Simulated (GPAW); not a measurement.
Records of electronic-structure calculations.

```cif
data_mgte
_symmetry_space_group_name_H-M 'F-43m'
_symmetry_Int_Tables_number 216
_cell_length_a 6.4640
_cell_length_b 6.4640
_cell_length_c 6.4640
_cell_angle_alpha 90.000
_cell_angle_beta 90.000
_cell_angle_gamma 90.000
_cell_volume 270.09
loop_
_atom_site_label
_atom_site_type_symbol
_atom_site_symmetry_multiplicity
_atom_site_Wyckoff_symbol
_atom_site_fract_x
_atom_site_fract_y
_atom_site_fract_z
_atom_site_occupancy
Te1 Te 4 d 0.25000 0.25000 0.75000 1
Mg1 Mg 4 a 0.00000 0.00000 0.00000 1
_calc_subject 'How MgTe absorbs and reflects light'
_calc_method 'DFT, PBE, plane-wave PAW (GPAW data sets), scalar-relativistic, RPA, optical limit (and 2 further levels or steps)'
_calc_program 'GPAW 26.7.0'
_calc_settings_of_one_run 'response mesh 9×9×9, line width 0.15 eV, local field cutoff 50 eV, cutoff 500 eV, RPA kernel'
_calc_cost '3 runs, 2.4 min in all on 1 thread of Arm Neoverse N1, shared host (the runs of this entry)'
_calc_notes 'Excitons and phonon-assisted transitions are missing; PBE gaps are as a rule too small, which pulls the onset down and ε∞ up. Distinct maxima of Im ε, read by a parabola through the highest points, lie at 3.67 eV (4.3), 4.70 eV (10.0) and 6.29 eV (5.3). Spin-orbit coupling is left out although heavy atoms are present.'
_calc_electronic_dielectric_constant_eps_infinity_mean_over_x_y_and_z_by_symmetry_where_fewer_were_run_rpa '4.94'
_calc_main_peak_of_im_epsilon_first_axis '4.70 eV'
```

[Machine, clock and banner lines and Python warnings are left out of the logs.]

[Logs are printed without paths, hosts, clocks, repeated set-up lines and the standing remarks that a program may print on its own settings, such as how far it seeks lower states.]

[Hosts, paths, dates, database ids (printed as entryN), source tags and the programs' standing remarks are cut or masked in the printed files.]
